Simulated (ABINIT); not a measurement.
Planning a run of ABINIT 10.8.3.22 (patched build) on Ca2FeH6 (Fm-3m). The input:

```
acell 3*1.0 Angstrom
rprim 
  0.000000000000 3.496077550000 3.496077550000
  3.496077550000 0.000000000000 3.496077550000
  3.496077550000 3.496077550000 0.000000000000
ntypat 3
znucl 20 26 1
natom 9
typat 1 1 2 3 3 3 3 3 3
xred 
  0.250000000000 0.250000000000 0.250000000000
  0.750000000000 0.750000000000 0.750000000000
  0.000000000000 0.000000000000 0.000000000000
  0.771967350000 0.228032650000 0.228032650000
  0.228032650000 0.771967350000 0.771967350000
  0.228032650000 0.771967350000 0.228032650000
  0.771967350000 0.228032650000 0.771967350000
  0.228032650000 0.228032650000 0.771967350000
  0.771967350000 0.771967350000 0.228032650000
pp_dirpath "pseudos"
pseudos "Ca.upf, Fe.upf, H.upf"
ecut 39
ngkpt 2 2 2
nshiftk 1
shiftk 0 0 0
kptopt 1
chksymbreak 0
istwfk *1
occopt 1
irdwfk 1
optdriver 4
nband 49
gwcalctyp 0
ecutsigx 39
symsigma 1
nkptgw 2
kptgw 
  0.5000000000 0.5000000000 0.0000000000
  0.0000000000 0.0000000000 0.0000000000
bdgw 
  20 23
  19 23
ecuteps 3.2
irdscr 1
ppmodel 1
fftgw 31
indata_prefix "in"
outdata_prefix "out"
tmpdata_prefix "tmp"
```

```sh
abinit run.abi > log
```

Question: Estimate wall time and host memory on 1 MPI rank of Arm Neoverse N1, shared host.

It took 16 s; on shared hardware allow 7.8 s to 31 s. Peak host memory was 0.53 GiB.

[Paths, hosts, dates, memory and timing lines, banners, echoed tables and standing remarks are left out of the program output.]

[Logs are printed without paths, hosts, clocks, repeated set-up lines and the standing remarks that a program may print on its own settings, such as how far it seeks lower states.]

[Runs of the session that timed out or met a known fault of the program may be left out.]

[Hosts, paths, dates, database ids (printed as entryN), source tags and the programs' standing remarks are cut or masked in the printed files.]

[G0W0 gaps are taken among the corrected bands and points alone; a level outside them can change the order at an edge.]

[Where the unnamed code stands beside ABINIT at settings called matched, ABINIT's density can come from a denser mesh and the files from another edition; pairs whose starting gaps differed by over 0.03 eV were left out, so agreement reads better than it is.]
